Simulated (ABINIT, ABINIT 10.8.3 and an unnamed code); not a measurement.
**CsPbCl3 (Pm-3m): Bethe-Salpeter spectra with ABINIT**

Wanted: excitons and ε₂ of CsPbCl3 (Pm-3m), with cost.

Program: ABINIT 10.8.3 and the unnamed code. Level of theory: PBEsol and many-body steps on it, plane waves. Results are calculated unless marked as measured.

## (1) The structure

Symmetry: Pm-3m, No. 221, cubic system. The conventional cell has a = 5.605 Å, b = 5.605 Å, c = 5.605 Å, α = 90.00°, β = 90.00°, γ = 90.00°. Nearest to Cs lie 12 Cl at 3.96 Å. Nearest to Pb lie 6 Cl at 2.80 Å. Nearest to Cl lie 2 Pb at 2.80 Å and 4 Cs at 3.96 Å. Farther neighbours and most contacts between anions are not listed.

Structure file:

```cif
data_structure
_symmetry_space_group_name_H-M 'Pm-3m'
_symmetry_Int_Tables_number 221
_cell_length_a 5.6050
_cell_length_b 5.6050
_cell_length_c 5.6050
_cell_angle_alpha 90.000
_cell_angle_beta 90.000
_cell_angle_gamma 90.000
_cell_volume 176.09
loop_
_atom_site_label
_atom_site_type_symbol
_atom_site_symmetry_multiplicity
_atom_site_Wyckoff_symbol
_atom_site_fract_x
_atom_site_fract_y
_atom_site_fract_z
_atom_site_occupancy
Cs1 Cs 1 a 0.00000 0.00000 0.00000 1
Pb1 Pb 1 b 0.50000 0.50000 0.50000 1
Cl1 Cl 3 c 0.50000 0.50000 0.00000 1
```

The cell and positions come from the Crystallography Open Database and are kept as given unless a step says otherwise. Spin-orbit coupling is left out unless a step names it.

## (2) Empty states on the mesh, 2×2×2 mesh, 122 bands

This step: ABINIT 10.8.3; DFT, PBEsol, plane waves, norm-conserving pseudopotentials.

The sums over transitions need many empty states on a uniform mesh; this step solves for them.

run.abi

```
acell 3*1.0 Angstrom
rprim 
  5.605000000000 0.000000000000 0.000000000000
  0.000000000000 5.605000000000 0.000000000000
  0.000000000000 0.000000000000 5.605000000000
ntypat 3
znucl 55 82 17
natom 5
typat 1 2 3 3 3
xred 
  0.000000000000 0.000000000000 0.000000000000
  0.500000000000 0.500000000000 0.500000000000
  0.500000000000 0.500000000000 0.000000000000
  0.000000000000 0.500000000000 0.500000000000
  0.500000000000 0.000000000000 0.500000000000
pp_dirpath "pseudos"
pseudos "Cs.upf, Pb.upf, Cl.upf"
ecut 32
ngkpt 2 2 2
nshiftk 1
shiftk 0 0 0
kptopt 1
chksymbreak 0
iscf -2
irdden 1
istwfk *1
nband 122
nbdbuf 10
tolwfr 1e-09
nstep 60
prtvol 0
indata_prefix "in"
outdata_prefix "out"
tmpdata_prefix "tmp"
```

Launch:

```
> OMP_NUM_THREADS=1 mpirun -n 4 abinit run.abi > log
```

Numbers of over 12 decimals in the logs are rounded to 6 here.

Output:

```text
.Version 10.8.3 of ABINIT. v10.8.2 released Aug 2026.

 Symmetries : space group Pm -3 m (#221); Bravais cP (primitive cubic)
[... echo of the input left out ...]
== DATASET  1 ==================================================================
-   mpi_nproc: 4, omp_nthreads: 1 (-1 if OMP is not activated)

--- !DatasetInfo
iteration_state: {dtset: 1, }
dimensions: {natom: 5, nkpt: 4, mband: 122, nsppol: 1, nspinor: 1, nspden: 1, mpw: 10280, }
cutoff_energies: {ecut:  32.0, pawecutdg:  -1.0, }
[...]
1.11140    1.15188    1.15188    1.15188    1.15278    1.15278    1.15278    1.21889
   1.22469    1.22469    1.22469    1.24532    1.24532    1.29240    1.29240    1.29246
   1.30464    1.32360
 prteigrs : prtvol=0 or 1, do not print more k-points.

== END DATASET(S) ==============================================================
================================================================================

 -outvars: echo values of variables after computation  --------
            nband         122
             nkpt           4
          spgroup         221
 [... the other variables as echoed above ...]

 Calculation completed.
```

The job ended after 49 s (4 MPI ranks of Arm Neoverse V2, shared host; peak memory 0.44 GiB).

Numbers from this step:

```yaml
gap: 1.798 eV
k_of_the_valence_top: 0.5, 0.5, 0.5
k_of_the_conduction_bottom: 0.5, 0.5, 0.5
least_direct_gap: 1.798 eV
k_points_computed: 4
lowest_point_of_the_top_converged_band_above_the_valence_top: 29.77 eV
```

On this mesh the gap is 1.798 eV.

The density comes from a self-consistent run that is not shown.

## (3) Screening, 2×2×2 mesh, 112 bands, screening to 98 eV

The RPA dielectric matrix is built and inverted for each q.

This step: RPA screening on PBEsol, plane waves, norm-conserving pseudopotentials.

Edit run.abi of step 2 so:

```diff
@@ -23,10 +23,11 @@
 chksymbreak 0
-iscf -2
-irdden 1
 istwfk *1
-nband 122
-nbdbuf 10
-tolwfr 1e-09
-nstep 60
-prtvol 0
+occopt 1
+irdwfk 1
+optdriver 3
+nband 112
+ecuteps 3.6
+inclvkb 2
+awtr 1
+symchi 1
 indata_prefix "in"
```

Output:

```text
.Version 10.8.3 of ABINIT. v10.8.2 released Aug 2026.

 Symmetries : space group Pm -3 m (#221); Bravais cP (primitive cubic)
[... echo of the input left out ...]
== DATASET  1 ==================================================================
-   mpi_nproc: 4, omp_nthreads: 1 (-1 if OMP is not activated)

--- !DatasetInfo
iteration_state: {dtset: 1, }
dimensions: {natom: 5, nkpt: 4, mband: 112, nsppol: 1, nspinor: 1, nspden: 1, mpw: 10280, }
cutoff_energies: {ecut:  32.0, pawecutdg:  -1.0, }
[...]
--------------------------------------------------------------------------------
[... chi0 elements left out ...]
 For q-point:  0.000010 0.000020 0.000030
  dielectric constant =   8.0141
  dielectric constant without local fields =   9.1026

  Average fulfillment of the sum rule on Im[epsilon] for q-point    1 :     50.86  [%]
[... wings left out ...]
  q-point number  2        q = ( 0.500000, 0.000000, 0.000000) [r.l.u.]
--------------------------------------------------------------------------------
[... chi0 elements left out ...]
  Average fulfillment of the sum rule on Im[epsilon] for q-point    2 :     59.11  [%]

 [... 2 further q-points ...]
```

Wall time 31 s (4 MPI ranks); peak memory 1.4 GiB.

Numbers from this step:

| Property | Result |
| --- | --- |
| ε∞ with local fields, on this mesh, along the program's q direction | 8.014 |
| the same without local fields | 9.103 |
| plasma frequency | 20.18 eV |
| plane waves in the screening matrix | 389 |

Local fields lower ε∞ by 12 %. On a Γ-centred mesh this coarse the value itself is usually too large, while a short band sum pulls it down.

## (4) Self-energy, 2×2×2 mesh, 112 bands, screening to 98 eV

The self-energy is evaluated for the states that the input lists, and the levels follow from it, in one-shot runs by the linearised quasiparticle equation.

This step: G0W0 on PBEsol, plane waves, norm-conserving pseudopotentials.

Edit run.abi of step 3 so:

```diff
@@ -26,8 +26,17 @@
 irdwfk 1
-optdriver 3
+optdriver 4
 nband 112
+gwcalctyp 0
+ecutsigx 32
+symsigma 1
+nkptgw 2
+kptgw 
+  0.5000000000 0.5000000000 0.5000000000
+  0.0000000000 0.0000000000 0.0000000000
+bdgw 
+  23 29
+  24 29
 ecuteps 3.6
-inclvkb 2
-awtr 1
-symchi 1
+irdscr 1
+ppmodel 1
 indata_prefix "in"
```

Output:

```text
.Version 10.8.3 of ABINIT. v10.8.2 released Aug 2026.

 Symmetries : space group Pm -3 m (#221); Bravais cP (primitive cubic)
[... echo of the input left out ...]
== DATASET  1 ==================================================================
-   mpi_nproc: 4, omp_nthreads: 1 (-1 if OMP is not activated)

--- !DatasetInfo
iteration_state: {dtset: 1, }
dimensions: {natom: 5, nkpt: 4, mband: 112, nsppol: 1, nspinor: 1, nspden: 1, mpw: 10280, }
cutoff_energies: {ecut:  32.0, pawecutdg:  -1.0, }
[...]
Band     E0 <VxcDFT>   SigX SigC(E0)      Z dSigC/dE  Sig(E)    E-E0       E
[...]
28   6.923  -6.728  -2.854  -3.021   0.843  -0.186  -6.008   0.720   7.643
       29   6.923  -6.728  -2.854  -3.021   0.843  -0.186  -6.008   0.720   7.643

== END DATASET(S) ==============================================================
================================================================================

 -outvars: echo values of variables after computation  --------
           etotal      0.0000000000E+00
            nband         112
             nkpt           4
          spgroup         221
 [... the other variables as echoed above ...]

 Calculation completed.
```

The job ended after 14 s (4 MPI ranks; peak memory 1.2 GiB; 54 s of CPU time).

Numbers from this step:

- G0W0 gap on the points computed: 3.150 eV
- starting gap on the mesh: 1.798 eV
- k of the valence top: 0.5, 0.5, 0.5
- k of the conduction bottom: 0.5, 0.5, 0.5
- least direct G0W0 gap on the computed points: 3.150 eV

The gap on the mesh goes from 1.80 eV to 3.15 eV, a correction of +1.35 eV.

The gap opens by 1.352 eV; the next steps shift the empty bands rigidly by 1.352 eV.

## (5) Excitons

Optical absorption needs the electron-hole interaction, solved here in a basis of vertical transitions on the mesh.

This step: Bethe-Salpeter equation on PBEsol with a scissors shift, plane waves, norm-conserving pseudopotentials.

Edit run.abi of step 4 so:

```diff
@@ -26,17 +26,17 @@
 irdwfk 1
-optdriver 4
-nband 112
-gwcalctyp 0
-ecutsigx 32
-symsigma 1
-nkptgw 2
-kptgw 
-  0.5000000000 0.5000000000 0.5000000000
-  0.0000000000 0.0000000000 0.0000000000
-bdgw 
-  23 29
-  24 29
+optdriver 99
+bs_calctype 1
+mbpt_sciss 1.352 eV
+bs_loband 18
+nband 36
+bs_exchange_term 1
+bs_coulomb_term 11
+bs_coupling 0
+bs_algorithm 1
+bs_freq_mesh 0 9 0.05 eV
+zcut 0.15 eV
 ecuteps 3.6
+ecutwfn 16
+inclvkb 2
 irdscr 1
-ppmodel 1
 indata_prefix "in"
```

Output:

```text
.Version 10.8.3 of ABINIT. v10.8.2 released Aug 2026.

 Symmetries : space group Pm -3 m (#221); Bravais cP (primitive cubic)
[... echo of the input left out ...]
== DATASET  1 ==================================================================
-   mpi_nproc: 4, omp_nthreads: 1 (-1 if OMP is not activated)

--- !DatasetInfo
iteration_state: {dtset: 1, }
dimensions: {natom: 5, nkpt: 4, mband: 36, nsppol: 1, nspinor: 1, nspden: 1, mpw: 3695, }
cutoff_energies: {ecut:  16.0, pawecutdg:  -1.0, }
electrons: {nelect:   5.20000000E+01, charge:   0.00000000E+00, occopt:   1.00000000E+00, tsmear:   1.00000000E-02, }

 Exciton: Calculation of dielectric properties by solving the Bethe-Salpeter equation
 in frequency domain and reciprocal space on a transitions basis set.
 Based on a program developed by L. Reining, V. Olevano, F. Sottile,
 S. Albrecht, and G. Onida. Incorporated in ABINIT by M. Giantomassi.

.Using double precision arithmetic ; gwpc =  8

[... cell and pseudopotentials left out ...]
--------------------------------------------------------------------------------

 ==== K-mesh for the wavefunctions ====
 Number of points in the irreducible wedge :     4
[... list of points left out ...]
 Together with 48 symmetry operations and time-reversal symmetry
 yields     8 points in the full Brillouin Zone.

 ==== Q-mesh for the screening function ====
 Number of points in the irreducible wedge :     4
[... list of points left out ...]
 Together with 48 symmetry operations and time-reversal symmetry
 yields     8 points in the full Brillouin Zone.

 vcoul_init : cutoff-mode = AUXILIARY_FUNCTION
 q-points for optical limit:   1
     1)      0.000010    0.000020    0.000030
 setmesh: FFT mesh size selected  =    27x   27x   27
          total number of points  =        19683

 ==== Fundamental parameters for the solution of the Bethe-Salpeter equation: ====
 Algorithm: Direct diagonalization.
 Dimension of the v, W matrices,  npweps  = 389
 Cutoff for the wavefunctions,    npwwfn  = 3695
 Number of k-points in the IBZ,   nkibz   = 4
 Highest empty band included,     nband   = 36
 === Spin UP ===
 Number of resonant transitions          720
 Lowest occupied state                   18
 Highest occupied state                  26
 Lowest unoccupied state                 27
 Highest unoccupied state                36
 Minimum frequency [eV]           Emin    =   0.00
 Maximum frequency [eV]           Emax    =   9.00
 Frequency step [eV]              dE      =   0.05
 Lorentzian broadening [eV]       eta     =   0.15
 RPA L0 with KS energies and KS wavefunctions
 Scissors operator energy [eV] =          1.35
 Local fields effects (v term) included
 Excitonic effects (W term) included
 Full W_GG' included
 W is read from an external SCR file
 Resonant-only calculation (Hermitian case)

 Calculating epsilon_Macro(q-->0,w), along the following directions:
 q = (  1.685756  0.000000  0.000000) [r.l.u.]
 q = (  0.000000  1.685756  0.000000) [r.l.u.]
 q = (  0.000000  0.000000  1.685756) [r.l.u.]
 q = (  1.685756  0.000000  0.000000) [r.l.u.]
 q = (  0.000000  1.685756  0.000000) [r.l.u.]
 q = (  0.000000  0.000000  1.685756) [r.l.u.]
 Number of electrons calculated from density =   51.9561; Expected =   52.0000
 average of density, n =  0.043723
 r_s =    1.7609
 omega_plasma =   20.1703 [eV]

. Writing resonant excitonic Hamiltonian on file out_BSR; file size=   0.00 [Gb].
 Direct diagonalization of the resonant excitonic Hamiltonian, Matrix size= 720
. Using LAPACK sequential version.
 Excitonic eigenvalues in eV up to n=   32
   2.59253   2.59265   2.59274   3.93156   3.93161   3.93163   4.19024   4.19025
   4.19031   4.74979   4.74988   4.74990   4.75813   4.75835   4.75846   4.89054
   4.89059   4.89850   5.11920   5.11936   5.11945   5.44367   5.44368   5.44375
   5.57824   5.57829   5.57833   5.57862   5.57862   5.57866   5.63237   5.63242

 First excitonic eigenvalue=    2.59 [eV]
 Last  excitonic eigenvalue=   13.96 [eV]

 GW  direct gap       3.15  0.00 [eV]
 EXC direct gap       2.59  0.00 [eV]
 EXC binding energy   0.56  0.00 [eV]

 Excitonic eigenvalues up to the GW energy gap [eV]
  1 (  2.59  0.00)
  2 (  2.59  0.00)
  3 (  2.59  0.00)

 Macroscopic dielectric function:
 omega [eV] <KS_RPA_nlf>  <GW_RPA_nlf>  <BSE>
   0.0000   8.1853   0.0000   5.8933   0.0000   7.6511   0.0000
   0.0500   8.1882   0.0178   5.8940   0.0042   7.6528   0.0106
   0.1000   8.1969   0.0357   5.8961   0.0083   7.6581   0.0212
   0.1500   8.2115   0.0539   5.8995   0.0125   7.6668   0.0319
   0.2000   8.2321   0.0726   5.9043   0.0167   7.6791   0.0427
   0.2500   8.2588   0.0918   5.9106   0.0210   7.6950   0.0537
   0.3000   8.2918   0.1117   5.9182   0.0253   7.7145   0.0649
   0.3500   8.3315   0.1326   5.9273   0.0296   7.7377   0.0764
   0.4000   8.3780   0.1545   5.9379   0.0341   7.7648   0.0882
   0.4500   8.4318   0.1779   5.9499   0.0386   7.7958   0.1003

 Writing KS-RPA macroscopic dielectric function without local fields to file: out_RPA_NLF_MDF
 Writing GW-RPA macroscopic dielectric function without local fields to file: out_GW_NLF_MDF
 Writing EXC Macroscopic dielectric function to file: out_EXC_MDF

== END DATASET(S) ==============================================================
================================================================================

 -outvars: echo values of variables after computation  --------
           etotal      0.0000000000E+00
            nband          36
             nkpt           4
          spgroup         221
 [... the other variables as echoed above ...]

 Calculation completed.
```

Elapsed: 27 s, on 4 MPI ranks; peak memory 0.53 GiB.

This step gave:

```yaml
direct_gap_of_the_transition_levels: 3.150 eV
transitions_in_the_window: 720
first_strong_exciton_over_a_fiftieth_of_the_strongest_listed: 2.593 eV
lowest_state: 2.593 eV
binding_of_the_lowest_state_below_the_direct_gap: 0.5575 eV
coulomb_term_of_one_mesh_cell: 0.4552 eV
```

The binding is 1.2 times the screened Coulomb term of one mesh cell (0.46 eV), so it is not shown settled.

The lowest state lies at 2.593 eV, 0.557 eV under the direct gap.

Lines within 3 meV are set at the lowest of them, and the highest group, which the list may cut short, is left out. Exciton lines, with heights relative to the strongest:

```csv
position (eV),lines merged,"oscillator strength, relative"
2.592,3,100
3.932,3,55
4.190,3,0.0
4.750,3,0.0
4.758,3,11
```

The ε₂ has structure finer than the step of the table below, so its rows give means over 0.25 eV, whole bins alone (the curve runs from 0 to 9 eV). Peaks (eV: height): BSE 2.600: 33.8, 3.950: 18.9, 5.100: 8.63; no electron-hole interaction 3.150: 18.4, 4.550: 19.4, 5.950: 17.1, 6.500: 8.91; Kohn-Sham, no shift 1.800: 18.4, 3.200: 19.5, 4.600: 17.1, 5.150: 8.90, 8.150: 3.92.

Mean over the three Cartesian directions of q; broadening 0.15 eV; transition window only. Limits: finite bands, cutoff and mesh; no spin-orbit coupling; coarse k mesh; exciton not shown settled in the k mesh. Table of ε₂ by photon energy; means over each step:

```csv
photon energy (eV),BSE,no electron-hole interaction,"Kohn-Sham, no shift"
0.25,0.0540,0.0210,0.0927
0.50,0.114,0.0433,0.205
0.75,0.186,0.0684,0.372
1.00,0.283,0.0982,0.677
1.25,0.426,0.136,1.42
1.50,0.663,0.187,4.28
1.75,1.12,0.261,14.4
2.00,2.22,0.380,7.73
2.25,6.17,0.596,2.46
2.50,23.7,1.08,1.75
2.75,18.0,2.61,2.50
3.00,4.90,10.1,7.53
3.25,2.69,12.7,16.1
3.50,3.18,3.60,5.59
3.75,9.20,1.87,2.79
4.00,14.5,2.01,3.42
4.25,4.60,4.40,4.29
4.50,3.02,14.9,12.5
4.75,5.06,9.67,10.0
5.00,6.58,3.23,6.46
5.25,5.42,3.13,6.68
5.50,2.00,3.58,3.29
5.75,1.73,8.18,2.46
6.00,1.21,13.7,1.27
6.25,1.26,6.21,0.950
6.50,1.85,7.71,0.793
6.75,2.02,4.13,1.23
7.00,0.920,2.79,1.22
7.25,0.779,1.74,1.63
7.50,0.893,1.00,2.25
7.75,1.93,0.851,3.05
8.00,1.58,0.971,3.24
8.25,2.03,1.36,3.30
8.50,2.75,1.30,1.95
8.75,2.62,2.01,1.75
```

## (6) Triplet (no exchange term)

Edit run.abi of step 5 so:

```diff
@@ -29,5 +29,5 @@
 mbpt_sciss 1.352 eV
-bs_loband 18
-nband 36
-bs_exchange_term 1
+bs_loband 20
+nband 29
+bs_exchange_term 0
 bs_coulomb_term 11
@@ -35,3 +35,3 @@
 bs_algorithm 1
-bs_freq_mesh 0 9 0.05 eV
+bs_freq_mesh 0 7 0.05 eV
 zcut 0.15 eV
```

Output:

```text
.Version 10.8.3 of ABINIT. v10.8.2 released Aug 2026.

 Symmetries : space group Pm -3 m (#221); Bravais cP (primitive cubic)
[... echo of the input left out ...]
== DATASET  1 ==================================================================
-   mpi_nproc: 4, omp_nthreads: 1 (-1 if OMP is not activated)

--- !DatasetInfo
iteration_state: {dtset: 1, }
dimensions: {natom: 5, nkpt: 4, mband: 29, nsppol: 1, nspinor: 1, nspden: 1, mpw: 3695, }
cutoff_energies: {ecut:  16.0, pawecutdg:  -1.0, }
electrons: {nelect:   5.20000000E+01, charge:   0.00000000E+00, occopt:   1.00000000E+00, tsmear:   1.00000000E-02, }

 Exciton: Calculation of dielectric properties by solving the Bethe-Salpeter equation
 in frequency domain and reciprocal space on a transitions basis set.
 Based on a program developed by L. Reining, V. Olevano, F. Sottile,
 S. Albrecht, and G. Onida. Incorporated in ABINIT by M. Giantomassi.

.Using double precision arithmetic ; gwpc =  8

[... cell and pseudopotentials left out ...]
--------------------------------------------------------------------------------

 ==== K-mesh for the wavefunctions ====
 Number of points in the irreducible wedge :     4
[... list of points left out ...]
 Together with 48 symmetry operations and time-reversal symmetry
 yields     8 points in the full Brillouin Zone.

 ==== Q-mesh for the screening function ====
 Number of points in the irreducible wedge :     4
[... list of points left out ...]
 Together with 48 symmetry operations and time-reversal symmetry
 yields     8 points in the full Brillouin Zone.

 vcoul_init : cutoff-mode = AUXILIARY_FUNCTION
 q-points for optical limit:   1
     1)      0.000010    0.000020    0.000030
 setmesh: FFT mesh size selected  =    27x   27x   27
          total number of points  =        19683
[...]
q = (  0.000000  0.000000  1.685756) [r.l.u.]
 Number of electrons calculated from density =   51.9561; Expected =   52.0000
 average of density, n =  0.043723
 r_s =    1.7609
 omega_plasma =   20.1703 [eV]

. Writing resonant excitonic Hamiltonian on file out_BSR; file size=   0.00 [Gb].
 Direct diagonalization of the resonant excitonic Hamiltonian, Matrix size= 168
. Using LAPACK sequential version.
 Excitonic eigenvalues in eV up to n=   32
   2.46419   2.46429   2.46430   3.86874   3.86883   3.86885   4.18004   4.18006
   4.18011   4.65952   4.66184   4.66576   4.67399   4.67486   4.67924   4.89436
   4.89437   4.90728   5.02515   5.02540   5.02546   5.42770   5.42772   5.42817
   5.55941   5.56119   5.57137   5.58032   5.58080   5.58192   5.61867   5.61870

 First excitonic eigenvalue=    2.46 [eV]
 Last  excitonic eigenvalue=    9.93 [eV]

 GW  direct gap       3.15  0.00 [eV]
 EXC direct gap       2.46  0.00 [eV]
 EXC binding energy   0.69  0.00 [eV]

 Excitonic eigenvalues up to the GW energy gap [eV]
  1 (  2.46  0.00)
  2 (  2.46  0.00)
  3 (  2.46  0.00)

 Macroscopic dielectric function:
 omega [eV] <KS_RPA_nlf>  <GW_RPA_nlf>  <BSE>
   0.0000   7.6553   0.0000   5.4398   0.0000   7.4358   0.0000
   0.0500   7.6582   0.0177   5.4405   0.0041   7.4378   0.0123
   0.1000   7.6668   0.0355   5.4425   0.0082   7.4439   0.0247
[...]
0.4000   7.8466   0.1535   5.4835   0.0334   7.5682   0.1032
   0.4500   7.9001   0.1767   5.4953   0.0379   7.6045   0.1176

 Writing KS-RPA macroscopic dielectric function without local fields to file: out_RPA_NLF_MDF
 Writing GW-RPA macroscopic dielectric function without local fields to file: out_GW_NLF_MDF
 Writing EXC Macroscopic dielectric function to file: out_EXC_MDF

== END DATASET(S) ==============================================================
================================================================================

 -outvars: echo values of variables after computation  --------
           etotal      0.0000000000E+00
            nband          29
             nkpt           4
          spgroup         221
 [... the other variables as echoed above ...]

 Calculation completed.
```

Elapsed: 6.8 s, on 4 MPI ranks; peak memory 0.52 GiB; 26 s of CPU time.

The lowest triplet lies at 2.464 eV; without spin-orbit coupling triplets are dark, so no spectrum is read.

(Part 1 of 3 ends here.)

[Paths, hosts, dates, memory and timing lines, banners, echoed tables and standing remarks are left out of the program output.]

[Logs are printed without paths, hosts, clocks, repeated set-up lines and the standing remarks that a program may print on its own settings, such as how far it seeks lower states.]

[Runs of the session that timed out or met a known fault of the program may be left out.]

[Hosts, paths, dates, database ids (printed as entryN), source tags and the programs' standing remarks are cut or masked in the printed files.]

[G0W0 gaps are taken among the corrected bands and points alone; a level outside them can change the order at an edge.]

[Where the unnamed code stands beside ABINIT at settings called matched, ABINIT's density can come from a denser mesh and the files from another edition; pairs whose starting gaps differed by over 0.03 eV were left out, so agreement reads better than it is.]
